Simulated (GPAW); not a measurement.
```xyz
2
Lattice="0.000 2.725 2.725 2.725 0.000 2.725 2.725 2.725 0.000" Properties=species:S:1:pos:R:3 pbc="T T T" subject="Dielectric function and optical constants of AlP" method="DFT, LDA, plane-wave PAW (GPAW data sets), scalar-relativistic, RPA, optical limit" program="GPAW 26.7.0" settings="response mesh 11×11×11, line width 0.15 eV, local field cutoff 50 eV, cutoff 500 eV, RPA kernel" cost="1 run, 3.3 s in all on 1 thread of Arm Neoverse V2, shared host (the runs of this entry)" notes="The database entry behind the starting cell differs from later determinations by our own check (0.1 to 0.3 % short, probably kX units). Excitons and phonon-assisted transitions are missing; LDA gaps are as a rule too small, which pulls the onset down and ε∞ up. Distinct maxima of Im ε, read by a parabola through the highest points, lie at 4.41 eV (22) and 5.56 eV (14)." electronic_dielectric_constant_eps_infinity_mean_over_x_y_and_z_by_symmetry_where_fewer_were_run_rpa="8.00" main_peak_of_im_epsilon_first_axis="4.41 eV"
P     4.088    4.088    4.088
Al    0.000    0.000    0.000
```

[Machine, clock and banner lines and Python warnings are left out of the logs.]

[Logs are printed without paths, hosts, clocks, repeated set-up lines and the standing remarks that a program may print on its own settings, such as how far it seeks lower states.]

[Hosts, paths, dates, database ids (printed as entryN), source tags and the programs' standing remarks are cut or masked in the printed files.]
